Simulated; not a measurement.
**Charge state 0 of Na_Al in Al2O3 (R-3c)**

Wanted: the geometry of Na_Al at charge 0 in Al2O3 (R-3c), and the states that it brings. We take a cell of 80 host atoms with 1 Al taken out and 1 Na put in.

Method: plane-wave PAW DFT, PBEsol; relaxation and single points of a defect supercell.

**1. Starting point**

The cell holds 80 atoms: 31 Al, 1 Na and 48 O. Cell: a = 10.278 Å, b = 10.278 Å, c = 10.278 Å, α = 55.3°, β = 55.3°, γ = 55.3°. It derives from Al2O3 (space group R-3c). Nearest the centre at fractional (0.426, 0.426, 0.426): Na2 at 0.00 Å, O49 at 1.86 Å, O20 at 1.86 Å, O26 at 1.86 Å, O47 at 1.97 Å, O25 at 1.97 Å, O18 at 1.97 Å, Al1 at 2.66 Å.

Known beforehand: the electronic dielectric constant, (3.29, 3.29, 3.26), and the static one, (9.66, 9.66, 11.75), from a response run on this crystal (DFPT, PBEsol) at that run's own cell.

The cell's shortest repeat is 9.5 Å.

**2. Geometry, PBEsol**

Each atom starts 0.05 Å or so off its site in a random direction: a symmetric start keeps its symmetry, and would miss off-centre moves and Jahn–Teller distortions. Forces are taken at one point at (¼, ¼, ¼).

q0.relax/input.yaml

```yaml
crystal:
  lattice:
    - [4.77330533, 2.75586912, 8.67524507]
    - [-4.77330533, 2.75586912, 8.67524507]
    - [0.0, -5.51173823, 8.67524507]
  atoms:
    - { symbol: Al, position: [0.3239766, 0.3239766, 0.3239766] }
    - { symbol: Na, position: [0.4260234, 0.4260234, 0.4260234] }
    - { symbol: Al, position: [0.0739766, 0.0739766, 0.0739766] }
    - { symbol: Al, position: [0.1760234, 0.1760234, 0.1760234] }
    - { symbol: O, position: [0.22208415, 0.02791585, 0.375] }
    - { symbol: O, position: [0.47208415, 0.125, 0.27791585] }
    - { symbol: O, position: [0.02791585, 0.375, 0.22208415] }
    - { symbol: O, position: [0.375, 0.22208415, 0.02791585] }
    - { symbol: O, position: [0.125, 0.27791585, 0.47208415] }
    - { symbol: O, position: [0.27791585, 0.47208415, 0.125] }
    - { symbol: Al, position: [0.3239766, 0.3239766, 0.8239766] }
    - { symbol: Al, position: [0.4260234, 0.4260234, 0.9260234] }
    - { symbol: Al, position: [0.0739766, 0.0739766, 0.5739766] }
    - { symbol: Al, position: [0.1760234, 0.1760234, 0.6760234] }
    - { symbol: O, position: [0.22208415, 0.02791585, 0.875] }
    - { symbol: O, position: [0.47208415, 0.125, 0.77791585] }
    - { symbol: O, position: [0.02791585, 0.375, 0.72208415] }
    - { symbol: O, position: [0.375, 0.22208415, 0.52791585] }
    - { symbol: O, position: [0.125, 0.27791585, 0.97208415] }
    - { symbol: O, position: [0.27791585, 0.47208415, 0.625] }
    - { symbol: Al, position: [0.3239766, 0.8239766, 0.3239766] }
    - { symbol: Al, position: [0.4260234, 0.9260234, 0.4260234] }
    - { symbol: Al, position: [0.0739766, 0.5739766, 0.0739766] }
    - { symbol: Al, position: [0.1760234, 0.6760234, 0.1760234] }
    - { symbol: O, position: [0.22208415, 0.52791585, 0.375] }
    - { symbol: O, position: [0.47208415, 0.625, 0.27791585] }
    - { symbol: O, position: [0.02791585, 0.875, 0.22208415] }
    - { symbol: O, position: [0.375, 0.72208415, 0.02791585] }
    - { symbol: O, position: [0.125, 0.77791585, 0.47208415] }
    - { symbol: O, position: [0.27791585, 0.97208415, 0.125] }
    - { symbol: Al, position: [0.3239766, 0.8239766, 0.8239766] }
    - { symbol: Al, position: [0.4260234, 0.9260234, 0.9260234] }
    - { symbol: Al, position: [0.0739766, 0.5739766, 0.5739766] }
    - { symbol: Al, position: [0.1760234, 0.6760234, 0.6760234] }
    - { symbol: O, position: [0.22208415, 0.52791585, 0.875] }
    - { symbol: O, position: [0.47208415, 0.625, 0.77791585] }
    - { symbol: O, position: [0.02791585, 0.875, 0.72208415] }
    - { symbol: O, position: [0.375, 0.72208415, 0.52791585] }
    - { symbol: O, position: [0.125, 0.77791585, 0.97208415] }
    - { symbol: O, position: [0.27791585, 0.97208415, 0.625] }
    - { symbol: Al, position: [0.8239766, 0.3239766, 0.3239766] }
    - { symbol: Al, position: [0.9260234, 0.4260234, 0.4260234] }
    - { symbol: Al, position: [0.5739766, 0.0739766, 0.0739766] }
    - { symbol: Al, position: [0.6760234, 0.1760234, 0.1760234] }
    - { symbol: O, position: [0.72208415, 0.02791585, 0.375] }
    - { symbol: O, position: [0.97208415, 0.125, 0.27791585] }
    - { symbol: O, position: [0.52791585, 0.375, 0.22208415] }
    - { symbol: O, position: [0.875, 0.22208415, 0.02791585] }
    - { symbol: O, position: [0.625, 0.27791585, 0.47208415] }
    - { symbol: O, position: [0.77791585, 0.47208415, 0.125] }
    - { symbol: Al, position: [0.8239766, 0.3239766, 0.8239766] }
    - { symbol: Al, position: [0.9260234, 0.4260234, 0.9260234] }
    - { symbol: Al, position: [0.5739766, 0.0739766, 0.5739766] }
    - { symbol: Al, position: [0.6760234, 0.1760234, 0.6760234] }
    - { symbol: O, position: [0.72208415, 0.02791585, 0.875] }
    - { symbol: O, position: [0.97208415, 0.125, 0.77791585] }
    - { symbol: O, position: [0.52791585, 0.375, 0.72208415] }
    - { symbol: O, position: [0.875, 0.22208415, 0.52791585] }
    - { symbol: O, position: [0.625, 0.27791585, 0.97208415] }
    - { symbol: O, position: [0.77791585, 0.47208415, 0.625] }
    - { symbol: Al, position: [0.8239766, 0.8239766, 0.3239766] }
    - { symbol: Al, position: [0.9260234, 0.9260234, 0.4260234] }
    - { symbol: Al, position: [0.5739766, 0.5739766, 0.0739766] }
    - { symbol: Al, position: [0.6760234, 0.6760234, 0.1760234] }
    - { symbol: O, position: [0.72208415, 0.52791585, 0.375] }
    - { symbol: O, position: [0.97208415, 0.625, 0.27791585] }
    - { symbol: O, position: [0.52791585, 0.875, 0.22208415] }
    - { symbol: O, position: [0.875, 0.72208415, 0.02791585] }
    - { symbol: O, position: [0.625, 0.77791585, 0.47208415] }
    - { symbol: O, position: [0.77791585, 0.97208415, 0.125] }
    - { symbol: Al, position: [0.8239766, 0.8239766, 0.8239766] }
    - { symbol: Al, position: [0.9260234, 0.9260234, 0.9260234] }
    - { symbol: Al, position: [0.5739766, 0.5739766, 0.5739766] }
    - { symbol: Al, position: [0.6760234, 0.6760234, 0.6760234] }
    - { symbol: O, position: [0.72208415, 0.52791585, 0.875] }
    - { symbol: O, position: [0.97208415, 0.625, 0.77791585] }
    - { symbol: O, position: [0.52791585, 0.875, 0.72208415] }
    - { symbol: O, position: [0.875, 0.72208415, 0.52791585] }
    - { symbol: O, position: [0.625, 0.77791585, 0.97208415] }
    - { symbol: O, position: [0.77791585, 0.97208415, 0.625] }
  host:
    repeats: [2, 2, 2]
    atoms:
      - { symbol: Al, position: [0.6479532, 0.6479532, 0.6479532] }
      - { symbol: Al, position: [0.8520468, 0.8520468, 0.8520468] }
      # ... 8 more atoms of the perfect host
basis:
  ecutwfc: 420
  xc_grid: 2
hamiltonian:
  xc: pbesol
  pseudopotentials: { kind: paw, paw: { folder: soft_1 }, xc_functional: pbe }
kpoints:
  mp_grid: { grid: [1, 1, 1], shift: [0.25, 0.25, 0.25] }
scf:
  occupations: { method: fixed }
  max_iter: 60
output:
  forces: true
  charged_corrections:
    epsilon: [3.29, 3.29, 3.26]
    static_epsilon: [9.66, 9.66, 11.75]
    defect_position: [0.426023, 0.426023, 0.426023]
relax:
  f_tol: 0.02
  max_steps: 80
  random_displacement: { amplitude: 0.05, seed: 1174 }
checkpoint:
  write: "../q0.relax.run"
  compress: false
  write_wavefunctions: true
  write_every: 100000
```

Started as:

```bash
dft run input.yaml --threads 4 --pin off --max-ram 7536MiB --backend cpu --events-out ev --progress --plain --runs-dir out
```

Numbers of over 12 decimals in the logs are rounded to 6 here.

Output:

```text
[... repeated set-up lines and file paths are left out, and long positions are rounded to six places ...]
Engine: dft, aarch64-unknown-linux-gnu
Pseudopotentials: kind: paw
Pseudopotential: Al, paw, valence charge 3, recommended cutoff 420 eV (normal), soft_1/Al.paw
Pseudopotential: Na, paw, valence charge 9, recommended cutoff 420 eV (normal), soft_1/Na.paw
Pseudopotential: O, paw, valence charge 6, recommended cutoff 420 eV (normal), soft_1/O.paw
Functional definition: PBEsol
  exchange = pbesol_x
  correlation = pbesol_c
Crystal: 80 atoms, lattice volume = 684.717 Å³
Basis set: ecut = 420 eV, 13355 PW (Γ), exchange–correlation on 144×144×144 points (8 copies of the dense FFT grid, shifted against one another)
Bands: 275, of which v1, the nominal top of the filled ones, is band 195 counted from 1 (194 counted from 0)
Symmetry: 1 space group operations
k-points: 1
Non-local potential: Al, projectors of the file, l = 0: 2, l = 1: 2, l = 2: 1
Non-local potential: Na, projectors of the file, l = 0: 3, l = 1: 2, l = 2: 1
Non-local potential: O, projectors of the file, l = 0: 2, l = 1: 2, l = 2: 1
PAW form: soft (Blöchl's): semilocal exchange-correlation on the pseudo side does not see the compensation charge
PAW frozen core: Al, regenerated for the run's functional, and the local potential with it (the file was generated under x = pbe(κ = 0.804, μ = 0.219515), c = pbe(β = 0.066725))
PAW frozen core: Na, regenerated for the run's functional, and the local potential with it (the file was generated under x = pbe(κ = 0.804, μ = 0.219515), c = pbe(β = 0.066725))
PAW frozen core: O, regenerated for the run's functional, and the local potential with it (the file was generated under x = pbe(κ = 0.804, μ = 0.219515), c = pbe(β = 0.066725))
PAW one-centre angular grid: Al, 110 points (default); XC on 64 Gauss nodes
PAW one-centre angular grid: Na, 110 points (default); XC on 64 Gauss nodes
PAW one-centre angular grid: O, 110 points (default); XC on 64 Gauss nodes
Initial density: superposition of atomic densities (chi_scale 0.1, normalization cell, long waves kept (reshape's long-wave potential 0.24 eV rms))
Initial wavefunctions: pseudopotential atomic-orbital guess
Functional: x = pbesol(κ = 0.804, μ = 0.123457), c = pbesol(β = 0.046)
SCF iter   1: F=—  HF=-44799.176852 eV  |F-HF|=—  |Δ(HF+E_count)|=         —  Δρ=1.19e-1  dr2=1.07e2  ethr=3.10e-3  ⟨swp⟩=4.0  Hψ=821  notcnv=0  defer=78
preconditioner: auto → Resta (q_TF=auto, 2.484 Å⁻¹)  ε∞=3.3  [insulator: Δε(μ)=0.007 eV  Ē_g=18.580 eV  n_scr=174 (ndim 8)  ℏωp=28.0 eV  f_vac=0.000  ε∞_Penn≈3.3]
SCF iter   2: F=—  HF=-44772.112412 eV  |F-HF|=—  |Δ(HF+E_count)|=    2.71e1  Δρ=5.56e-2  dr2=1.67e1  ethr=3.10e-3  ⟨swp⟩=3.0  Hψ=485  notcnv=0  defer=78
SCF iter   3: F=—  HF=-44771.887007 eV  |F-HF|=—  |Δ(HF+E_count)|=   2.25e-1  Δρ=5.08e-2  dr2=1.84e1  ethr=3.10e-3  ⟨swp⟩=2.0  Hψ=479  notcnv=0  defer=78
SCF iter   4: F=—  HF=-44770.293803 eV  |F-HF|=—  |Δ(HF+E_count)|=    1.59e0  Δρ=3.57e-2  dr2=9.32e0  ethr=3.10e-3  ⟨swp⟩=2.0  Hψ=395  notcnv=0  defer=78
SCF iter   5: F=—  HF=-44769.661438 eV  |F-HF|=—  |Δ(HF+E_count)|=   6.32e-1  Δρ=3.77e-2  dr2=1.10e1  ethr=2.39e-3  ⟨swp⟩=2.0  Hψ=348  notcnv=0  defer=78
SCF iter   6: F=—  HF=-44769.351933 eV  |F-HF|=—  |Δ(HF+E_count)|=   3.10e-1  Δρ=2.90e-2  dr2=6.37e0  ethr=2.39e-3  ⟨swp⟩=2.0  Hψ=285  notcnv=0  defer=78
SCF iter   7: F=—  HF=-44769.491829 eV  |F-HF|=—  |Δ(HF+E_count)|=   1.40e-1  Δρ=2.43e-2  dr2=4.83e0  ethr=1.63e-3  ⟨swp⟩=2.0  Hψ=233  notcnv=0  defer=78
SCF iter   8: F=—  HF=-44769.151441 eV  |F-HF|=—  |Δ(HF+E_count)|=   3.40e-1  Δρ=2.39e-2  dr2=4.47e0  ethr=1.24e-3  ⟨swp⟩=2.0  Hψ=201  notcnv=0  defer=78
SCF iter   9: F=—  HF=-44768.891194 eV  |F-HF|=—  |Δ(HF+E_count)|=   2.60e-1  Δρ=1.52e-2  dr2=2.11e0  ethr=1.15e-3  ⟨swp⟩=2.0  Hψ=284  notcnv=0  defer=77
SCF iter  10: F=—  HF=-44769.188146 eV  |F-HF|=—  |Δ(HF+E_count)|=   2.97e-1  Δρ=3.18e-2  dr2=8.72e0  ethr=5.40e-4  ⟨swp⟩=3.0  Hψ=350  notcnv=0  defer=78  recentre
[...]
SCF iter  51: F=—  HF=-44768.772108 eV  |F-HF|=—  |Δ(HF+E_count)|=   1.34e-4  Δρ=7.07e-3  dr2=3.43e-1  ethr=2.27e-5  ⟨swp⟩=1.0  Hψ=200  notcnv=0  defer=75
SCF iter  52: F=—  HF=-44768.772312 eV  |F-HF|=—  |Δ(HF+E_count)|=   2.04e-4  Δρ=1.35e-2  dr2=1.24e0  ethr=2.27e-5  ⟨swp⟩=1.0  Hψ=200  notcnv=0  defer=75  recentre
SCF iter  53: F=—  HF=-44768.772109 eV  |F-HF|=—  |Δ(HF+E_count)|=   2.03e-4  Δρ=3.81e-3  dr2=8.65e-2  ethr=2.27e-5  ⟨swp⟩=1.0  Hψ=200  notcnv=0  defer=75
SCF iter  54: F=—  HF=-44768.772516 eV  |F-HF|=—  |Δ(HF+E_count)|=   4.07e-4  Δρ=1.38e-2  dr2=1.26e0  ethr=2.22e-5  ⟨swp⟩=1.0  Hψ=200  notcnv=0  defer=75  recentre
SCF iter  55: F=—  HF=-44768.772828 eV  |F-HF|=—  |Δ(HF+E_count)|=   3.12e-4  Δρ=1.38e-2  dr2=1.25e0  ethr=2.22e-5  ⟨swp⟩=1.0  Hψ=200  notcnv=0  defer=75
SCF iter  56: F=—  HF=-44768.773450 eV  |F-HF|=—  |Δ(HF+E_count)|=   6.22e-4  Δρ=1.38e-2  dr2=1.26e0  ethr=2.22e-5  ⟨swp⟩=1.0  Hψ=200  notcnv=0  defer=75
SCF iter  57: F=—  HF=-44768.773043 eV  |F-HF|=—  |Δ(HF+E_count)|=   4.07e-4  Δρ=1.37e-2  dr2=1.25e0  ethr=2.22e-5  ⟨swp⟩=1.0  Hψ=200  notcnv=0  defer=75
SCF iter  58: F=—  HF=-44768.774410 eV  |F-HF|=—  |Δ(HF+E_count)|=   1.37e-3  Δρ=1.38e-2  dr2=1.26e0  ethr=2.22e-5  ⟨swp⟩=1.0  Hψ=479  notcnv=0
SCF iter  59: F=—  HF=-44768.774307 eV  |F-HF|=—  |Δ(HF+E_count)|=   1.03e-4  Δρ=1.39e-2  dr2=1.28e0  ethr=2.22e-5  ⟨swp⟩=1.0  Hψ=479  notcnv=0
SCF iter  60: F=—  HF=-44768.775097 eV  |F-HF|=—  |Δ(HF+E_count)|=   7.90e-4  Δρ=1.39e-2  dr2=1.30e0  ethr=2.22e-5  ⟨swp⟩=1.0  Hψ=479  notcnv=0
Error: did not converge after 60 iterations: dr2 = 1.30e0 (threshold 1.00e-5), under the density mixer `msr1`, which `scf.mixing.algorithm: auto` chose by the deck's other keys (type `scf.mixing.algorithm: msr1` to keep it); [...]
```

Elapsed: 24 s, on 4 threads of Arm Neoverse V2, shared host; peak memory 1.2 GiB.

The column dr2 measures how far the density is from self-consistency, as an energy; F and HF (Harris–Foulkes) agree once it is small.

Residual by cycle:

cycle, log10 residual and a bar from the least value:
```
        1        2.0 ##############################
        6        0.8 ##################
       12        0.0 ##########
       17       -0.1 #########
       22       -0.2 ########
       28        0.2 ############
       33       -0.9 #
       39       -0.7 ###
       44       -1.0 
       49       -0.8 ##
       55        0.1 ###########
       60        0.1 ###########
```

No converged result was reached; the numbers in the log don't describe the system.

After 60 cycles the residual stands at 1.3, against 0.21 at cycle 31 and a least value of 0.086. The cap of 60 cycles in the input ended the loop.

The program's message: “Error: did not converge after 60 iterations: dr2 = 1.30e0 (threshold 1.00e-5), under the density mixer `msr1`, which `scf.mixing.algorithm: auto` chose by the deck's other keys (type `scf.mixing.algor …”

**3. Relaxing the atoms**

Each atom starts 0.05 Å or so off its site in a random direction: a symmetric start keeps its symmetry, and would miss off-centre moves and Jahn–Teller distortions. Forces are taken at one point at (¼, ¼, ¼).

Run again with a Fermi–Dirac width of 0.01 eV in place of fixed occupations.

q0.relax_smeared/input.yaml, as its differences from q0.relax/input.yaml of step 2:

```diff
@@ -101,3 +101,3 @@
 scf:
-  occupations: { method: fixed }
+  occupations: { method: fermi_dirac, width: 0.01 }
   max_iter: 60
@@ -114,3 +114,3 @@
 checkpoint:
-  write: "../q0.relax.run"
+  write: "../q0.relax_smeared.run"
   compress: false
```

Output:

```text
[...]
Crystal: 80 atoms, lattice volume = 684.717 Å³
Basis set: ecut = 420 eV, 13355 PW (Γ), exchange–correlation on 144×144×144 points (8 copies of the dense FFT grid, shifted against one another)
Bands: 275, of which v1, the nominal top of the filled ones, is band 195 counted from 1 (194 counted from 0)
Symmetry: 1 space group operations
k-points: 1
[...]
SCF iter   1: F=—  HF=-44799.201259 eV  |F-HF|=—  |Δ(HF+E_count)|=         —  Δρ=1.19e-1  dr2=1.07e2  ethr=3.10e-3  ⟨swp⟩=6.0  Hψ=1165  notcnv=0  defer=62
[...]
SCF iter  19: F=-44768.797728 eV  HF=-44768.797734 eV  |F-HF|=5.85e-6  |Δ(HF+E_count)|=   1.41e-6  Δρ=2.59e-5  dr2=6.60e-6  ethr=2.56e-9  ⟨swp⟩=3.0  Hψ=671  notcnv=0
SCF 1 converged in 19 iterations: F = -44768.797728 eV  dr2 = 6.60e-6
[...]
relax step   1: F+E_penalty+E_count = -44768.79772794 eV  Δ(F+E_penalty+E_count) = +0.000e0 eV  max|allowed force component| = 4.230e0 eV/Å  Δτ_max = 0.0000 Å  (19 SCF iters, dr2 threshold 1.00e-5 eV, accepted)
[... the SCF cycles and remarks between the steps are left out from here to the last step ...]
relax step   2: F+E_penalty+E_count = -44771.37348845 eV  Δ(F+E_penalty+E_count) = -2.576e0 eV  max|allowed force component| = 2.500e0 eV/Å  Δτ_max = 0.0909 Å  (13 SCF iters, dr2 threshold 1.00e-4 eV, accepted)
relax step   3: F+E_penalty+E_count = -44773.17211269 eV  Δ(F+E_penalty+E_count) = -1.799e0 eV  max|allowed force component| = 4.614e-1 eV/Å  Δτ_max = 0.1673 Å  (13 SCF iters, dr2 threshold 1.00e-4 eV, accepted)
relax step   4: F+E_penalty+E_count = -44773.20772217 eV  Δ(F+E_penalty+E_count) = -3.561e-2 eV  max|allowed force component| = 5.403e-1 eV/Å  Δτ_max = 0.1107 Å  (12 SCF iters, dr2 threshold 1.33e-5 eV, accepted)
relax step   5: F+E_penalty+E_count = -44773.22602885 eV  Δ(F+E_penalty+E_count) = -1.831e-2 eV  max|allowed force component| = 1.574e-1 eV/Å  Δτ_max = 0.0474 Å  (10 SCF iters, dr2 threshold 1.82e-5 eV, accepted)
relax step   6: F+E_penalty+E_count = -44773.23127051 eV  Δ(F+E_penalty+E_count) = -5.242e-3 eV  max|allowed force component| = 2.751e-2 eV/Å  Δτ_max = 0.0111 Å  (10 SCF iters, dr2 threshold 2.10e-6 eV, accepted)
SCF iter   1: F=—  HF=-44773.231439 eV  |F-HF|=—  |Δ(HF+E_count)|=         —  Δρ=5.79e-4  dr2=3.15e-3  ethr=2.68e-5  ⟨swp⟩=4.0  Hψ=455  notcnv=0  defer=73
[...]
SCF iter   9: F=-44773.231730 eV  HF=-44773.231730 eV  |F-HF|=6.06e-8  |Δ(HF+E_count)|=   4.14e-8  Δρ=2.08e-6  dr2=6.89e-8  ethr=2.56e-11  ⟨swp⟩=3.0  Hψ=678  notcnv=0
SCF 7 converged in 9 iterations: F = -44773.231730 eV  dr2 = 6.89e-8
relax step   7: F+E_penalty+E_count = -44773.23173025 eV  Δ(F+E_penalty+E_count) = -4.597e-4 eV  max|allowed force component| = 1.268e-2 eV/Å  Δτ_max = 0.0035 Å  (9 SCF iters, accepted)
NSCF: frozen V_eff on 1 k-points
the band table was solved once a step of the walk had ended and its energy, with any forces and stress, was formed, with the checks that follow a solve (1292 applications of the Hamiltonian). They found nothing against the state; [...]
SCF converged after 9 iterations
Free energy (F): -44773.231730 eV
[...]
Internal energy: -44773.204756 eV  (E = F + TS)
E sigma→0 (E₀):  -44773.218243 eV
Entropy (-TS):   -0.026974 eV (-0.337 meV/atom)
Fermi energy:    7.571270 eV
[...]
--- Forces (eV/Å), atoms counted from 1 ---
  atom   1  Al     0.00015711     0.00008476     0.00213008
  atom   2  Na    -0.00210875     0.00139165    -0.00652013
  [... 15 atoms left out ...]
  atom  18  O      0.00471660    -0.00480429     0.00575626
  [... 1 atom left out ...]
  atom  20  O     -0.00076341     0.00014684     0.00108128
  [... 4 atoms left out ...]
  atom  25  O     -0.00468742    -0.00215127     0.00584765
  atom  26  O      0.00073217     0.00102065     0.00185054
  [... 20 atoms left out ...]
  atom  47  O      0.00027589     0.00570282     0.00624693
  [... 1 atom left out ...]
  atom  49  O      0.00044193    -0.00112480     0.00193638
  [... 3 atoms left out ...]
  atom  53  Al    -0.00562210     0.00320614    -0.00292407
  [... 9 atoms left out ...]
  atom  63  Al     0.00091321    -0.00873164    -0.00399200
  [... 17 atoms left out ...]
  max |Σ_I F_I| component: 8.78e-5 eV/Å
--- Band table (eV) ---
[...]
--- Relaxed structure (7 steps of the walk, 7 accepted, 0 SCFs on fresh bases) ---
  F+E_penalty+E_count = -44773.23173025 eV   max|allowed force component| = 1.268e-2 eV/Å
  atoms:
    - { symbol: Al, position: [0.326467, 0.327201, 0.327612] }
    - { symbol: Na, position: [0.432207, 0.432895, 0.433347] }
    [... 15 atoms left out ...]
    - { symbol: O, position: [0.373616, 0.207432, 0.531090] }
    [... 1 atom left out ...]
    - { symbol: O, position: [0.250132, 0.476387, 0.653337] }
    [... 4 atoms left out ...]
    - { symbol: O, position: [0.206703, 0.530686, 0.374751] }
    - { symbol: O, position: [0.475657, 0.652924, 0.251274] }
    [... 20 atoms left out ...]
    - { symbol: O, position: [0.529962, 0.374344, 0.207832] }
    [... 1 atom left out ...]
    - { symbol: O, position: [0.652204, 0.250845, 0.476793] }
    [... 3 atoms left out ...]
    - { symbol: Al, position: [0.570732, 0.076803, 0.572789] }
    [... 9 atoms left out ...]
    - { symbol: Al, position: [0.571660, 0.571472, 0.077210] }
    [... 17 atoms left out ...]
```

The job ended after 66 s (4 threads; peak memory 1.4 GiB).

The steps of the relaxation:

```tsv
step	energy less that of the first step (eV)	largest force component (eV/Å)
1	0.0000	4.2300
2	-2.5758	2.4996
3	-4.3744	0.4614
4	-4.4100	0.5403
5	-4.4283	0.1574
6	-4.4335	0.0275
7	-4.4340	0.0127
```

The atoms that moved most (Å, from the sites as typed, ahead of the random displacement, the mean shift of all atoms taken out):

```tsv
atom	dx	dy	dz	length
O49	0.263	-0.021	0.045	0.267
O20	-0.150	-0.217	0.045	0.267
O26	-0.113	0.238	0.045	0.267
Na2	0.000	0.000	0.179	0.179
O47	0.016	0.087	-0.109	0.140
O25	-0.083	-0.029	-0.109	0.140
O18	0.067	-0.057	-0.109	0.140
Al1	0.000	0.000	0.084	0.084
```

The largest force component ends at 0.0127 eV/Å, within the tolerance of 0.02 eV/Å. The energy fell by 4.43 eV, counted from the randomly displaced start.

Neighbours of Na2 at the end:

```tsv
atom	distance (Å)
O49	2.049
O20	2.049
O26	2.050
O18	2.235
O47	2.235
O25	2.235
Al1	2.752
Al53	2.812
Al33	2.812
Al63	2.812
```

(Continued in part 2 of 2.)

[Logs are printed without paths, hosts, clocks, repeated set-up lines and the standing remarks that a program may print on its own settings, such as how far it seeks lower states.]

[Hosts, paths, dates, database ids (printed as entryN), source tags and the programs' standing remarks are cut or masked in the printed files.]

[A defect's name tells the site on which it was built; relaxed atoms can leave that site.]

[For some hosts the program warned that the k-mesh of the response run may be too coarse for force constants and the static dielectric constant; such warnings are not shown here.]
